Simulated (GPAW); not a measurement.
# Li: what the settings do to the optical spectrum

Aim: to see which settings the spectrum of Li depends on, and what each costs.

Program: GPAW 26.7.0. Level of theory: DFT, PBE, plane-wave PAW (GPAW data sets), scalar-relativistic, RPA, optical limit. Results are calculated unless marked as measured.

Most raw output is cut from this account.

## (1) The starting structure

It takes space group Im-3m (No. 229, cubic). Conventional cell: a = 3.509 Å, b = 3.509 Å, c = 3.509 Å, α = 90.00°, β = 90.00°, γ = 90.00°. Nearest to Li lie 8 Li at 3.04 Å.

## (2) Ground state

First the ground state: is it a metal or has it a gap?

This step: DFT, PBE, plane-wave PAW (GPAW data sets), scalar-relativistic, ground state (GPAW 26.7.0).

Contents of gs.py:

```python
from ase import Atoms
from ase.dft.bandgap import bandgap
from gpaw import GPAW, PW, FermiDirac

atoms = Atoms(['Li'],
              cell=[[-1.754650000000, 1.754650000000, 1.754650000000],
                    [1.754650000000, -1.754650000000, 1.754650000000],
                    [1.754650000000, 1.754650000000, -1.754650000000]],
              scaled_positions=[[0.000000000000, 0.000000000000, 0.000000000000]],
              pbc=[True, True, True])
atoms.calc = GPAW(mode=PW(450), xc='PBE', kpts={'size': (9, 9, 9), 'gamma': True},
                  occupations=FermiDirac(0.05), maxiter=150, txt='gs.txt')
print('energy (eV)', atoms.get_potential_energy())
print('Fermi level (eV)', atoms.calc.get_fermi_level())
print('valence electrons', atoms.calc.get_number_of_electrons())
print('gap (eV)', bandgap(atoms.calc, output=None)[0])
print('direct gap (eV)', bandgap(atoms.calc, direct=True, output=None)[0])
atoms.calc.write('gs.gpw')
```

The run is started by

```sh
> OMP_NUM_THREADS=1 python gs.py
```

Wall time 1.7 s (1 thread of Arm Neoverse V2, shared host); peak memory 0.11 GiB.

Read-outs, printed or worked out from the files:

- energy: -1.900 eV
- Fermi energy: 0.1640 eV
- electrons: 1

There are states at the Fermi level within the smearing, so the occupations stay smeared and the carriers get a Drude term.

## (3) Bands for the response

At the fixed density, many empty bands are solved on the mesh of the response, since the spectrum sums over them.

This step: DFT, PBE, plane-wave PAW (GPAW data sets), scalar-relativistic, bands at fixed density (GPAW 26.7.0).

Contents of nscf.py:

```python
from ase.dft.bandgap import bandgap
from gpaw import GPAW, FermiDirac

calc = GPAW('gs.gpw').fixed_density(kpts={'size': (20, 20, 20), 'gamma': True}, nbands=21, convergence={'bands': 15},
                                    occupations=FermiDirac(0.05), txt='nscf.txt')
print('gap (eV)', bandgap(calc, output=None)[0])
print('direct gap (eV)', bandgap(calc, direct=True, output=None)[0])
print('top band over the Fermi level (eV)', min(calc.get_eigenvalues(kpt=k)[14] for k in range(len(calc.get_ibz_k_points()))) - calc.get_fermi_level())
calc.write('full.gpw', mode='all')
```

The run is started by

```sh
> OMP_NUM_THREADS=1 python nscf.py
```

Wall time 25 s (1 thread); peak memory 0.17 GiB.

## (4) Dielectric function, RPA

Local fields let the induced charge screen the field inside the cell, which as a rule lowers ε, most along directions where the density is uneven.

This step: DFT, PBE, plane-wave PAW (GPAW data sets), scalar-relativistic, RPA, optical limit (GPAW 26.7.0).

Contents of df.py:

```python
from gpaw.response.df import DielectricFunction

df = DielectricFunction('full.gpw', frequencies={'type': 'nonlinear', 'domega0': 0.03, 'omega2': 8},
                        ecut=50,
                        eta=0.1,
                        nbands=15,
                        rate=0.05,
                        txt='df.txt')
for direction in ['x']:
    df.get_dielectric_function(xc='RPA', direction=direction, filename=f'df_{direction}.csv')
```

The run is started by

```sh
> OMP_NUM_THREADS=1 python df.py
```

Wall time 3.5 s (1 thread); peak memory 0.14 GiB.

Read-outs, printed or worked out from the files:

* main peak of the optical conductivity above 1 eV, first axis: 4.867 eV
* centre of weight of the strongest loss peak in the window: 7.213 eV

Im ε, E ∥ x against photon energy; read off at these points:

| photon energy (eV) | Im ε, E ∥ x |
| --- | --- |
| 0.5 | 35.4 |
| 1.0 | 4.48 |
| 1.5 | 1.33 |
| 2.0 | 0.570 |
| 2.5 | 0.305 |
| 3.0 | 0.226 |
| 3.5 | 0.472 |
| 4.0 | 1.12 |
| 4.5 | 0.496 |
| 5.0 | 0.765 |
| 5.5 | 0.562 |
| 6.0 | 0.276 |
| 6.5 | 0.382 |
| 7.0 | 0.204 |
| 7.5 | 0.282 |
| 8.0 | 0.215 |
| 8.5 | 0.238 |
| 9.0 | 0.161 |
| 9.5 | 0.212 |
| 10.0 | 0.129 |
| 10.5 | 0.171 |
| 11.0 | 0.0979 |
| 11.5 | 0.158 |
| 12.0 | 0.0996 |
| 12.5 | 0.140 |
| 13.0 | 0.0907 |
| 13.5 | 0.113 |
| 14.0 | 0.0861 |
| 14.5 | 0.0656 |
| 15.0 | 0.0673 |
| 15.5 | 0.0414 |
| 16.0 | 0.0373 |
| 16.5 | 0.0382 |
| 17.0 | 0.0270 |
| 17.5 | 0.0216 |
| 18.0 | 0.0182 |
| 18.5 | 0.0211 |
| 19.0 | 0.0250 |
| 19.5 | 0.0227 |

## (5) Fewer bands

Transitions reach only as high as the empty bands summed, and the bands left out also lower the static response.

Changes to df.py since step 4:

```diff
@@ -5,3 +5,3 @@
                         eta=0.1,
-                        nbands=15,
+                        nbands=5,
                         rate=0.05,
```

The run is started by

```sh
> OMP_NUM_THREADS=1 python df.py
```

It took 2.7 s on 1 thread; peak memory 0.14 GiB.

This step gave:

| Quantity | Value |
| --- | --- |
| centre of weight of the strongest loss peak in the window | 7.225 eV |

The runs together. The Im ε by photon energy; read off at these points:

| photon energy (eV) | base run | fewer bands |
| --- | --- | --- |
| 0.5 | 35.4 | 35.4 |
| 1.0 | 4.48 | 4.48 |
| 1.5 | 1.33 | 1.33 |
| 2.0 | 0.570 | 0.570 |
| 2.5 | 0.305 | 0.305 |
| 3.0 | 0.226 | 0.225 |
| 3.5 | 0.472 | 0.472 |
| 4.0 | 1.12 | 1.12 |
| 4.5 | 0.496 | 0.496 |
| 5.0 | 0.765 | 0.765 |
| 5.5 | 0.562 | 0.562 |
| 6.0 | 0.276 | 0.277 |
| 6.5 | 0.382 | 0.382 |
| 7.0 | 0.204 | 0.204 |
| 7.5 | 0.282 | 0.282 |
| 8.0 | 0.215 | 0.215 |
| 8.5 | 0.238 | 0.239 |
| 9.0 | 0.161 | 0.162 |
| 9.5 | 0.212 | 0.213 |
| 10.0 | 0.129 | 0.130 |
| 10.5 | 0.171 | 0.172 |
| 11.0 | 0.0979 | 0.0984 |
| 11.5 | 0.158 | 0.159 |
| 12.0 | 0.0996 | 0.100 |
| 12.5 | 0.140 | 0.142 |
| 13.0 | 0.0907 | - |
| 13.5 | 0.113 | - |
| 14.0 | 0.0861 | - |
| 14.5 | 0.0656 | - |
| 15.0 | 0.0673 | - |
| 15.5 | 0.0414 | - |
| 16.0 | 0.0373 | - |
| 16.5 | 0.0382 | - |
| 17.0 | 0.0270 | - |
| 17.5 | 0.0216 | - |
| 18.0 | 0.0182 | - |
| 18.5 | 0.0211 | - |
| 19.0 | 0.0250 | - |
| 19.5 | 0.0227 | - |

The conductivity's main peak above 1 eV stays at 4.87 eV and the centre of weight of the strongest loss peak hardly moves (7.213 to 7.225 eV), at about the same cost with the bands' step included (this step alone took 2.7 s, against 3.5 s).

## (6) A changed input

In this try the input is made faulty on purpose, to show what that does.

Changes to df.py since step 5:

```diff
@@ -5,3 +5,3 @@
                         eta=0.1,
-                        nbands=5,
+                        nbands=75,
                         rate=0.05,
```

The run is started by

```sh
> OMP_NUM_THREADS=1 python df.py
```

The job ended after 1.2 s (1 thread; peak memory 0.12 GiB).

The run ended with an error.

The fault put into the input: more bands than the ground-state file holds.

The cure is to go back to the base run's input.

## (7) Tetrahedron sum

Tetrahedron integration interpolates energies linearly between mesh points.

Changes to df.py since step 6:

```diff
@@ -5,3 +5,4 @@
                         eta=0.1,
-                        nbands=75,
+                        nbands=15,
+                        integrationmode='tetrahedron integration',
                         rate=0.05,
```

The run is started by

```sh
> OMP_NUM_THREADS=1 python df.py
```

The job ended after 5.4 s (1 thread; peak memory 0.16 GiB).

This step gave:

| Item | Value |
| --- | --- |
| main peak of the optical conductivity above 1 eV, first axis | 4.786 eV |
| centre of weight of the strongest loss peak in the window | 7.075 eV |

The tetrahedron sum gives smoother curves; where it departs from the point sum, at least one of the two isn't converged on this mesh.

The runs together. The Im ε by photon energy; read off at these points:

| photon energy (eV) | base run | tetrahedron sum |
| --- | --- | --- |
| 0.5 | 35.4 | 33.2 |
| 1.0 | 4.48 | 4.20 |
| 1.5 | 1.33 | 1.25 |
| 2.0 | 0.570 | 0.537 |
| 2.5 | 0.305 | 0.295 |
| 3.0 | 0.226 | 0.315 |
| 3.5 | 0.472 | 0.501 |
| 4.0 | 1.12 | 0.664 |
| 4.5 | 0.496 | 0.724 |
| 5.0 | 0.765 | 0.663 |
| 5.5 | 0.562 | 0.547 |
| 6.0 | 0.276 | 0.435 |
| 6.5 | 0.382 | 0.351 |
| 7.0 | 0.204 | 0.302 |
| 7.5 | 0.282 | 0.278 |
| 8.0 | 0.215 | 0.254 |
| 8.5 | 0.238 | 0.224 |
| 9.0 | 0.161 | 0.203 |
| 9.5 | 0.212 | 0.189 |
| 10.0 | 0.129 | 0.172 |
| 10.5 | 0.171 | 0.152 |
| 11.0 | 0.0979 | 0.137 |
| 11.5 | 0.158 | 0.131 |
| 12.0 | 0.0996 | 0.126 |
| 12.5 | 0.140 | 0.116 |
| 13.0 | 0.0907 | 0.105 |
| 13.5 | 0.113 | 0.0934 |
| 14.0 | 0.0861 | 0.0805 |
| 14.5 | 0.0656 | 0.0691 |
| 15.0 | 0.0673 | 0.0583 |
| 15.5 | 0.0414 | 0.0481 |
| 16.0 | 0.0373 | 0.0397 |
| 16.5 | 0.0382 | 0.0329 |
| 17.0 | 0.0270 | 0.0266 |
| 17.5 | 0.0216 | 0.0189 |
| 18.0 | 0.0182 | 0.0193 |
| 18.5 | 0.0211 | 0.0217 |
| 19.0 | 0.0250 | 0.0231 |
| 19.5 | 0.0227 | 0.0212 |

The conductivity's main peak above 1 eV goes from 4.87 to 4.79 eV and the centre of weight of the strongest loss peak goes from 7.21 to 7.07 eV, at about the same cost with the bands' step included (this step alone took 5.4 s, against 3.5 s).

## (8) ALDA kernel

ALDA on top of RPA lets exchange and correlation respond too.

This step: DFT, PBE, plane-wave PAW (GPAW data sets), scalar-relativistic, linear-response TDDFT with the ALDA kernel, optical limit (GPAW 26.7.0).

Contents of df.py:

```python
from gpaw.response.df import DielectricFunction

df = DielectricFunction('full.gpw', frequencies={'type': 'nonlinear', 'domega0': 0.03, 'omega2': 8},
                        ecut=50,
                        eta=0.1,
                        nbands=15,
                        rate=0.05,
                        txt='df.txt')
for direction in ['x']:
    df.get_dielectric_function(xc='ALDA', direction=direction, filename=f'df_{direction}.csv')
```

The run is started by

```sh
> OMP_NUM_THREADS=1 python df.py
```

The job ended after 3.7 s (1 thread; peak memory 0.16 GiB).

Read-outs, printed or worked out from the files:

| Item | Value |
| --- | --- |
| main peak of the optical conductivity above 1 eV, first axis | 4.859 eV |
| centre of weight of the strongest loss peak in the window | 7.261 eV |

The runs together. Im ε against photon energy; read off at these points:

| photon energy (eV) | base run | ALDA kernel |
| --- | --- | --- |
| 1 | 4.48 | 4.48 |
| 2 | 0.570 | 0.571 |
| 3 | 0.226 | 0.228 |
| 4 | 1.12 | 1.18 |
| 5 | 0.765 | 0.777 |
| 6 | 0.276 | 0.283 |
| 7 | 0.204 | 0.218 |
| 8 | 0.215 | 0.231 |
| 9 | 0.161 | 0.172 |
| 10 | 0.129 | 0.135 |
| 11 | 0.0979 | 0.103 |
| 12 | 0.0996 | 0.105 |
| 13 | 0.0907 | 0.0895 |
| 14 | 0.0861 | 0.0777 |
| 15 | 0.0673 | 0.0544 |
| 16 | 0.0373 | 0.0295 |
| 17 | 0.0270 | 0.0222 |
| 18 | 0.0182 | 0.0142 |
| 19 | 0.0250 | 0.0203 |

The conductivity's main peak above 1 eV hardly moves (4.867 to 4.859 eV) and the centre of weight of the strongest loss peak goes from 7.21 to 7.26 eV, at about the same cost with the bands' step included (this step alone took 3.7 s, against 3.5 s).

## (9) Coarser mesh, 12×12×12

A change of the response mesh tests the sum over the zone.

This step: DFT, PBE, plane-wave PAW (GPAW data sets), scalar-relativistic, bands at fixed density (GPAW 26.7.0).

Changes to nscf.py since step 3:

```diff
@@ -3,3 +3,3 @@
 
-calc = GPAW('gs.gpw').fixed_density(kpts={'size': (20, 20, 20), 'gamma': True}, nbands=21, convergence={'bands': 15},
+calc = GPAW('gs.gpw').fixed_density(kpts={'size': (12, 12, 12), 'gamma': True}, nbands=21, convergence={'bands': 15},
                                     occupations=FermiDirac(0.05), txt='nscf.txt')
```

The run is started by

```sh
> OMP_NUM_THREADS=1 python nscf.py
```

Elapsed: 7.8 s, on 1 thread; peak memory 0.13 GiB.

## (10) Dielectric function on the coarser mesh, 12×12×12

This step: DFT, PBE, plane-wave PAW (GPAW data sets), scalar-relativistic, RPA, optical limit (GPAW 26.7.0).

Changes to df.py since step 8:

```diff
@@ -9,2 +9,2 @@
 for direction in ['x']:
-    df.get_dielectric_function(xc='ALDA', direction=direction, filename=f'df_{direction}.csv')
+    df.get_dielectric_function(xc='RPA', direction=direction, filename=f'df_{direction}.csv')
```

The run is started by

```sh
> OMP_NUM_THREADS=1 python df.py
```

The job ended after 1.7 s (1 thread; peak memory 0.13 GiB).

Read-outs, printed or worked out from the files:

| Item | Value |
| --- | --- |
| centre of weight of the strongest loss peak in the window | 8.524 eV |

The sum runs over mesh points 0.21 Å⁻¹ apart with no interpolation, so peaks are partly noise of the mesh, and the Drude plasma energy, a sum over the Fermi surface, isn't converged.

The runs together. Table of Im ε by photon energy; read off at these points:

| photon energy (eV) | base run | dielectric function on the coarser mesh, 12×12×12 |
| --- | --- | --- |
| 1 | 4.48 | 6.90 |
| 2 | 0.570 | 0.873 |
| 3 | 0.226 | 0.312 |
| 4 | 1.12 | 0.612 |
| 5 | 0.765 | 0.231 |
| 6 | 0.276 | 0.310 |
| 7 | 0.204 | 0.341 |
| 8 | 0.215 | 0.126 |
| 9 | 0.161 | 0.345 |
| 10 | 0.129 | 0.0744 |
| 11 | 0.0979 | 0.171 |
| 12 | 0.0996 | 0.175 |
| 13 | 0.0907 | 0.0505 |
| 14 | 0.0861 | 0.0657 |
| 15 | 0.0673 | 0.0781 |
| 16 | 0.0373 | 0.0429 |
| 17 | 0.0270 | 0.0235 |
| 18 | 0.0182 | 0.0335 |
| 19 | 0.0250 | 0.0174 |

The centre of weight of the strongest loss peak goes from 7.21 to 8.52 eV, in 34 % of the base run's time with the bands' step included (this step alone took 1.7 s, against 3.5 s).

## (11) Runs side by side

Missteps, static runs and runs along another axis are left out of this table.

Times include the step that made the bands; memory is that of the last step alone.

Times are for 1 thread of Arm Neoverse V2, shared host. The runs compared:

| no. | run | centre of weight of the strongest loss peak in the window (eV) | time | memory (GiB) |
| --- | --- | --- | --- | --- |
| 1 | dielectric function, RPA | 7.213 | 29 s | 0.14 |
| 2 | fewer bands | 7.225 | 28 s | 0.14 |
| 3 | tetrahedron sum | 7.075 | 30 s | 0.16 |
| 4 | ALDA kernel | 7.261 | 29 s | 0.16 |
| 5 | dielectric function on the coarser mesh, 12×12×12 (k not converged) | 8.524 | 9.6 s | 0.13 |

## (12) Results

```
main peak of the optical conductivity above 1 eV, first axis          : 4.87 eV
centre of weight of the strongest loss peak in the window, first axis : 7.21 eV
```

The centre of weight of the loss peak, missteps apart, moves most in “dielectric function on the coarser mesh, 12×12×12” (+18 %) and “tetrahedron sum” (-2 %). It changes by under 1 % in “ALDA kernel” and “fewer bands”. The carriers' damping of 0.05 eV is typed, not computed; it shapes the response at the lowest energies. The sum runs over mesh points, so small or evenly spaced maxima can still be ripples of the mesh. GPAW's carrier term has the form −ωp²/(ω + i·rate)², which damps like twice the rate and fails at low energy, so the curves leave the lowest energies out.

[Machine, clock and banner lines and Python warnings are left out of the logs.]

[Logs are printed without paths, hosts, clocks, repeated set-up lines and the standing remarks that a program may print on its own settings, such as how far it seeks lower states.]

[Hosts, paths, dates, database ids (printed as entryN), source tags and the programs' standing remarks are cut or masked in the printed files.]
